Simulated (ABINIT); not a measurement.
# Ca2Ge (Fm-3m): G0W0 in ABINIT against the exchange cutoff

Wanted: the cheapest exchange cutoff that holds the gap of Ca2Ge (Fm-3m).

Method: LDA and many-body steps on it, plane waves, in ABINIT 10.8.3.

## 1. The structure

Symmetry: Fm-3m, No. 225, cubic system. Conventional cell: a = 7.187 Å, b = 7.187 Å, c = 7.187 Å, α = 90.00°, β = 90.00°, γ = 90.00°. Nearest to Ca lie 4 Ge at 3.11 Å. Nearest to Ge lie 8 Ca at 3.11 Å. Farther neighbours are not listed.

As a file:

```cif
data_structure
_symmetry_space_group_name_H-M 'P 1'
_symmetry_Int_Tables_number 1
_cell_length_a 5.0823
_cell_length_b 5.0823
_cell_length_c 5.0823
_cell_angle_alpha 60.000
_cell_angle_beta 60.000
_cell_angle_gamma 60.000
_cell_volume 92.82
loop_
_atom_site_label
_atom_site_type_symbol
_atom_site_fract_x
_atom_site_fract_y
_atom_site_fract_z
_atom_site_occupancy
Ca1 Ca 0.75000 0.75000 0.75000 1
Ca2 Ca 0.25000 0.25000 0.25000 1
Ge3 Ge 0.00000 0.00000 0.00000 1
```

The cell and positions are those that the Materials Project relaxed with its own functionals (PBE, PBE+U or r2SCAN), kept fixed.

## 2. Screening, 2×2×2 mesh, 55 bands, screening to 106.1 eV

This step: ABINIT 10.8.3; RPA screening on LDA, plane waves, norm-conserving pseudopotentials.

The RPA dielectric matrix is built and inverted for each q.

run.abi

```
acell 3*1.0 Angstrom
rprim 
  -0.000000000000 3.593705330000 3.593705330000
  3.593705330000 -0.000000000000 3.593705330000
  3.593705330000 3.593705330000 -0.000000000000
ntypat 2
znucl 20 32
natom 3
typat 1 1 2
xred 
  0.750000000000 0.750000000000 0.750000000000
  0.250000000000 0.250000000000 0.250000000000
  0.000000000000 0.000000000000 0.000000000000
pp_dirpath "pseudos"
pseudos "Ca.upf, Ge.upf"
ecut 35
ngkpt 2 2 2
nshiftk 1
shiftk 0 0 0
kptopt 1
chksymbreak 0
istwfk *1
occopt 1
irdwfk 1
optdriver 3
nband 55
ecuteps 3.9
inclvkb 2
awtr 1
symchi 1
indata_prefix "in"
outdata_prefix "out"
tmpdata_prefix "tmp"
```

The run is started by

```bash
OMP_NUM_THREADS=1 mpirun -n 4 abinit run.abi > log
```

The program printed:

```text
.Version 10.8.3 of ABINIT. v10.8.2 released Aug 2026.

 Symmetries : space group Fm -3 m (#225); Bravais cF (face-center cubic)
[... echo of the input left out ...]
== DATASET  1 ==================================================================
-   mpi_nproc: 4, omp_nthreads: 1 (-1 if OMP is not activated)

--- !DatasetInfo
iteration_state: {dtset: 1, }
dimensions: {natom: 3, nkpt: 3, mband: 55, nsppol: 1, nspinor: 1, nspden: 1, mpw: 6230, }
cutoff_energies: {ecut:  35.0, pawecutdg:  -1.0, }
electrons: {nelect:   3.40000000E+01, charge:   0.00000000E+00, occopt:   1.00000000E+00, tsmear:   1.00000000E-02, }

 SCREENING: Calculation of the susceptibility and dielectric matrices

 Based on a program developped by R.W. Godby, V. Olevano, G. Onida, and L. Reining.
 Incorporated in ABINIT by V. Olevano, G.-M. Rignanese, and M. Torrent.
.Using double precision arithmetic ; gwpc =  8

[... cell and pseudopotentials left out ...]
--------------------------------------------------------------------------------

 ==== K-mesh for the wavefunctions ====
 Number of points in the irreducible wedge :     3
[... list of points left out ...]
 Together with 48 symmetry operations and time-reversal symmetry
 yields     8 points in the full Brillouin Zone.

 ==== Q-mesh for the screening function ====
 Number of points in the irreducible wedge :     3
[... list of points left out ...]
 Together with 48 symmetry operations and time-reversal symmetry
 yields     8 points in the full Brillouin Zone.

 setmesh: FFT mesh size selected  =    36x   36x   36
          total number of points  =        46656

 vcoul_init : cutoff-mode = AUXILIARY_FUNCTION
 q-points for optical limit:   1
     1)      0.000010    0.000020    0.000030

- screening: taking advantage of time-reversal symmetry
- Maximum band index for partially occupied states nbvw = 17
- Remaining bands to be divided among processors   nbcw = 38
- Number of bands treated by each node ~9

 Number of electrons calculated from density =   34.0000; Expected =   34.0000
 average of density, n =  0.054278
 r_s =    1.6384
 omega_plasma =   22.4734 [eV]

 calculating chi0 at frequencies [eV] :
  1    0.000000E+00    0.000000E+00
  2    0.000000E+00    2.247336E+01

--------------------------------------------------------------------------------
  q-point number  1        q = ( 0.000000, 0.000000, 0.000000) [r.l.u.]
--------------------------------------------------------------------------------
[... chi0 elements left out ...]
 For q-point:  0.000010 0.000020 0.000030
  dielectric constant =  63.6087
  dielectric constant without local fields =  84.3792

  Average fulfillment of the sum rule on Im[epsilon] for q-point    1 :     38.34  [%]
[... wings left out ...]
  q-point number  2        q = ( 0.500000, 0.000000, 0.000000) [r.l.u.]
--------------------------------------------------------------------------------
[... chi0 elements left out ...]
  Average fulfillment of the sum rule on Im[epsilon] for q-point    2 :     45.51  [%]

 [... 1 further q-points ...]
```

Elapsed: 6.1 s, on 4 MPI ranks of Arm Neoverse V1, shared host; peak memory 0.7 GiB.

This step gave:

```yaml
eps_infinity_with_local_fields_on_this_mesh_along_the_program_s_q_direction: 63.61
the_same_without_local_fields: 84.38
plasma_frequency: 22.47 eV
plane_waves_in_the_screening_matrix: 259
```

Local fields lower ε∞ by 25 %. On a Γ-centred mesh this coarse the value itself is usually too large, while a short band sum pulls it down.

## 3. 3.5 Ha

This step: G0W0 on LDA, plane waves, norm-conserving pseudopotentials.

run.abi: that of step 2 with these lines changed.

```diff
@@ -24,8 +24,17 @@
 irdwfk 1
-optdriver 3
+optdriver 4
 nband 55
+gwcalctyp 0
+ecutsigx 3.5
+symsigma 1
+nkptgw 2
+kptgw 
+  0.5000000000 0.5000000000 0.0000000000
+  0.0000000000 0.0000000000 0.0000000000
+bdgw 
+  16 19
+  15 20
 ecuteps 3.9
-inclvkb 2
-awtr 1
-symchi 1
+irdscr 1
+ppmodel 1
 indata_prefix "in"
```

The program printed:

```text
.Version 10.8.3 of ABINIT. v10.8.2 released Aug 2026.

 Symmetries : space group Fm -3 m (#225); Bravais cF (face-center cubic)
[... echo of the input left out ...]
== DATASET  1 ==================================================================
-   mpi_nproc: 4, omp_nthreads: 1 (-1 if OMP is not activated)

--- !DatasetInfo
iteration_state: {dtset: 1, }
dimensions: {natom: 3, nkpt: 3, mband: 55, nsppol: 1, nspinor: 1, nspden: 1, mpw: 6230, }
cutoff_energies: {ecut:  35.0, pawecutdg:  -1.0, }
electrons: {nelect:   3.40000000E+01, charge:   0.00000000E+00, occopt:   1.00000000E+00, tsmear:   1.00000000E-02, }

 SIGMA: Calculation of the GW corrections

 Based on a program developped by R.W. Godby, V. Olevano, G. Onida, and L. Reining.
 Incorporated in ABINIT by V. Olevano, G.-M. Rignanese, and M. Torrent.
.Using double precision arithmetic ; gwpc =  8

[... cell and pseudopotentials left out ...]
--------------------------------------------------------------------------------

 ==== K-mesh for the wavefunctions ====
 Number of points in the irreducible wedge :     3
[... list of points left out ...]
 Together with 48 symmetry operations and time-reversal symmetry
 yields     8 points in the full Brillouin Zone.

 ==== Q-mesh for screening function ====
 Number of points in the irreducible wedge :     3
[... list of points left out ...]
 Together with 48 symmetry operations and time-reversal symmetry
 yields     8 points in the full Brillouin Zone.

 vcoul_init : cutoff-mode = AUXILIARY_FUNCTION
 q-points for optical limit:   1
     1)      0.000010    0.000020    0.000030
 setmesh: FFT mesh size selected  =    36x   36x   36
          total number of points  =        46656

 Number of electrons calculated from density =   34.0000; Expected =   34.0000
 average of density, n =  0.054278
 r_s =    1.6384
 omega_plasma =   22.4734 [eV]

 === KS Band Gaps ===
  >>>> For spin  1
   Minimum direct gap =   0.5482 [eV], located at k-point      :   0.5000  0.5000  0.0000
   Fundamental gap    =   0.5482 [eV], Top of valence bands at :   0.5000  0.5000  0.0000
                                       Bottom of conduction at :   0.5000  0.5000  0.0000
 SIGMA fundamental parameters:
 PLASMON POLE MODEL  1
 number of plane-waves for SigmaX                  181
 number of plane-waves for SigmaC and W            181
 number of plane-waves for wavefunctions          6183
 number of bands                                    55
 number of independent spin polarizations            1
 number of spinorial components                      1
 number of k-points in IBZ                           3
 number of q-points in IBZ                           3
 number of symmetry operations                      48
 number of k-points in BZ                            8
 number of q-points in BZ                            8
 number of frequencies for dSigma/dE                 9
 frequency step for dSigma/dE [eV]                0.25
 number of omega for Sigma on real axis              0
 max omega for Sigma on real axis  [eV]           0.00
 zcut for avoiding poles [eV]                     0.10

 EPSILON^-1 parameters (SCR file):
 dimension of the eps^-1 matrix on file            259
 dimension of the eps^-1 matrix used               181
 number of plane-waves for wavefunctions          6183
 number of bands                                    55
 number of q-points in IBZ                           3
 number of frequencies                               2
 number of real frequencies                          1
 number of imag frequencies                          1

 matrix elements of self-energy operator (all in [eV])

 Perturbative Calculation

--- !SelfEnergy_ee
iteration_state: {dtset: 1, }
kpoint     : [   0.500,    0.500,    0.000, ]
spin       : 1
KS_gap     :    0.548
QP_gap     :    1.088
Delta_QP_KS:    0.540
data: !SigmaeeData |
     Band     E0 <VxcDFT>   SigX SigC(E0)      Z dSigC/dE  Sig(E)    E-E0       E
       16   3.440 -10.703 -11.816   1.776   0.773  -0.294 -10.190   0.513   3.952
       17   3.440 -10.703 -11.816   1.776   0.773  -0.294 -10.190   0.513   3.952
       18   3.988  -8.170  -3.416  -3.413   0.785  -0.273  -7.117   1.053   5.041
       19   5.084 -10.729  -4.345  -3.861   0.776  -0.289  -8.771   1.957   7.041

--- !SelfEnergy_ee
iteration_state: {dtset: 1, }
kpoint     : [   0.000,    0.000,    0.000, ]
spin       : 1
KS_gap     :    1.561
QP_gap     :    2.031
Delta_QP_KS:    0.469
data: !SigmaeeData |
     Band     E0 <VxcDFT>   SigX SigC(E0)      Z dSigC/dE  Sig(E)    E-E0       E
       15   3.044 -10.949 -11.401   1.524   0.771  -0.298 -10.123   0.826   3.870
       16   3.044 -10.949 -11.401   1.524   0.771  -0.298 -10.123   0.826   3.870
       17   3.044 -10.949 -11.401   1.524   0.771  -0.298 -10.123   0.826   3.870
       18   4.606  -9.138  -4.089  -3.399   0.785  -0.273  -7.843   1.295   5.901
       19   5.251 -11.827  -4.655  -4.048   0.771  -0.297  -9.419   2.408   7.660
       20   5.251 -11.827  -4.655  -4.048   0.771  -0.297  -9.419   2.408   7.660

== END DATASET(S) ==============================================================
================================================================================

 -outvars: echo values of variables after computation  --------
           etotal      0.0000000000E+00
            nband          55
             nkpt           3
          spgroup         225
 [... the other variables as echoed above ...]

 Calculation completed.
```

The job ended after 4 s (4 MPI ranks; peak memory 0.54 GiB).

This step gave:

* G0W0 gap on the points computed: 1.089 eV
* starting gap on the mesh: 0.5483 eV
* k of the valence top: 0.5, 0.5, 0
* k of the conduction bottom: 0.5, 0.5, 0
* Z at the valence top: 0.773
* Z at the conduction bottom: 0.785
* least direct G0W0 gap on the computed points: 1.089 eV

## 4. 7 Ha

run.abi: that of step 3 with these lines changed.

```diff
@@ -27,3 +27,3 @@
 gwcalctyp 0
-ecutsigx 3.5
+ecutsigx 7
 symsigma 1
```

The program printed:

```text
.Version 10.8.3 of ABINIT. v10.8.2 released Aug 2026.

 Symmetries : space group Fm -3 m (#225); Bravais cF (face-center cubic)
[... echo of the input left out ...]
== DATASET  1 ==================================================================
-   mpi_nproc: 4, omp_nthreads: 1 (-1 if OMP is not activated)

--- !DatasetInfo
iteration_state: {dtset: 1, }
dimensions: {natom: 3, nkpt: 3, mband: 55, nsppol: 1, nspinor: 1, nspden: 1, mpw: 6230, }
cutoff_energies: {ecut:  35.0, pawecutdg:  -1.0, }
electrons: {nelect:   3.40000000E+01, charge:   0.00000000E+00, occopt:   1.00000000E+00, tsmear:   1.00000000E-02, }

 SIGMA: Calculation of the GW corrections

 Based on a program developped by R.W. Godby, V. Olevano, G. Onida, and L. Reining.
 Incorporated in ABINIT by V. Olevano, G.-M. Rignanese, and M. Torrent.
.Using double precision arithmetic ; gwpc =  8

[... cell and pseudopotentials left out ...]
--------------------------------------------------------------------------------

 ==== K-mesh for the wavefunctions ====
 Number of points in the irreducible wedge :     3
[... list of points left out ...]
 Together with 48 symmetry operations and time-reversal symmetry
 yields     8 points in the full Brillouin Zone.

 ==== Q-mesh for screening function ====
 Number of points in the irreducible wedge :     3
[... list of points left out ...]
 Together with 48 symmetry operations and time-reversal symmetry
 yields     8 points in the full Brillouin Zone.

 vcoul_init : cutoff-mode = AUXILIARY_FUNCTION
 q-points for optical limit:   1
     1)      0.000010    0.000020    0.000030
 setmesh: FFT mesh size selected  =    40x   40x   40
          total number of points  =        64000

 Number of electrons calculated from density =   34.0000; Expected =   34.0000
[...]
number of omega for Sigma on real axis              0
 max omega for Sigma on real axis  [eV]           0.00
 zcut for avoiding poles [eV]                     0.10

 EPSILON^-1 parameters (SCR file):
 dimension of the eps^-1 matrix on file            259
 dimension of the eps^-1 matrix used               259
 number of plane-waves for wavefunctions          6183
 number of bands                                    55
 number of q-points in IBZ                           3
 number of frequencies                               2
 number of real frequencies                          1
 number of imag frequencies                          1

 matrix elements of self-energy operator (all in [eV])

 Perturbative Calculation

--- !SelfEnergy_ee
iteration_state: {dtset: 1, }
kpoint     : [   0.500,    0.500,    0.000, ]
spin       : 1
KS_gap     :    0.548
QP_gap     :    1.131
Delta_QP_KS:    0.582
data: !SigmaeeData |
     Band     E0 <VxcDFT>   SigX SigC(E0)      Z dSigC/dE  Sig(E)    E-E0       E
       16   3.440 -10.703 -12.194   1.773   0.772  -0.295 -10.485   0.218   3.657
       17   3.440 -10.703 -12.194   1.773   0.772  -0.295 -10.485   0.218   3.657
       18   3.988  -8.170  -3.743  -3.407   0.785  -0.274  -7.369   0.800   4.788
[...]
--- !SelfEnergy_ee
iteration_state: {dtset: 1, }
kpoint     : [   0.000,    0.000,    0.000, ]
spin       : 1
KS_gap     :    1.561
QP_gap     :    1.861
Delta_QP_KS:    0.299
data: !SigmaeeData |
     Band     E0 <VxcDFT>   SigX SigC(E0)      Z dSigC/dE  Sig(E)    E-E0       E
[...]
19   5.251 -11.827  -5.412  -4.016   0.770  -0.298  -9.979   1.848   7.099
       20   5.251 -11.827  -5.412  -4.016   0.770  -0.298  -9.979   1.848   7.099

== END DATASET(S) ==============================================================
================================================================================

 -outvars: echo values of variables after computation  --------
           etotal      0.0000000000E+00
            nband          55
             nkpt           3
          spgroup         225
 [... the other variables as echoed above ...]

 Calculation completed.
```

Wall time 4.9 s (4 MPI ranks); peak memory 0.59 GiB; 19 s of CPU time.

Numbers from this step:

```
G0W0 gap on the points computed              : 1.131 eV
starting gap on the mesh                     : 0.5483 eV
k of the valence top                         : 0.5, 0.5, 0
k of the conduction bottom                   : 0.5, 0.5, 0
Z at the valence top                         : 0.772
Z at the conduction bottom                   : 0.785
least direct G0W0 gap on the computed points : 1.131 eV
```

[end of part 1 of 2]

[Paths, hosts, dates, memory and timing lines, banners, echoed tables and standing remarks are left out of the program output.]

[Logs are printed without paths, hosts, clocks, repeated set-up lines and the standing remarks that a program may print on its own settings, such as how far it seeks lower states.]

[Runs of the session that timed out or met a known fault of the program may be left out.]

[Hosts, paths, dates, database ids (printed as entryN), source tags and the programs' standing remarks are cut or masked in the printed files.]

[G0W0 gaps are taken among the corrected bands and points alone; a level outside them can change the order at an edge.]

[Where the unnamed code stands beside ABINIT at settings called matched, ABINIT's density can come from a denser mesh and the files from another edition; pairs whose starting gaps differed by over 0.03 eV were left out, so agreement reads better than it is.]
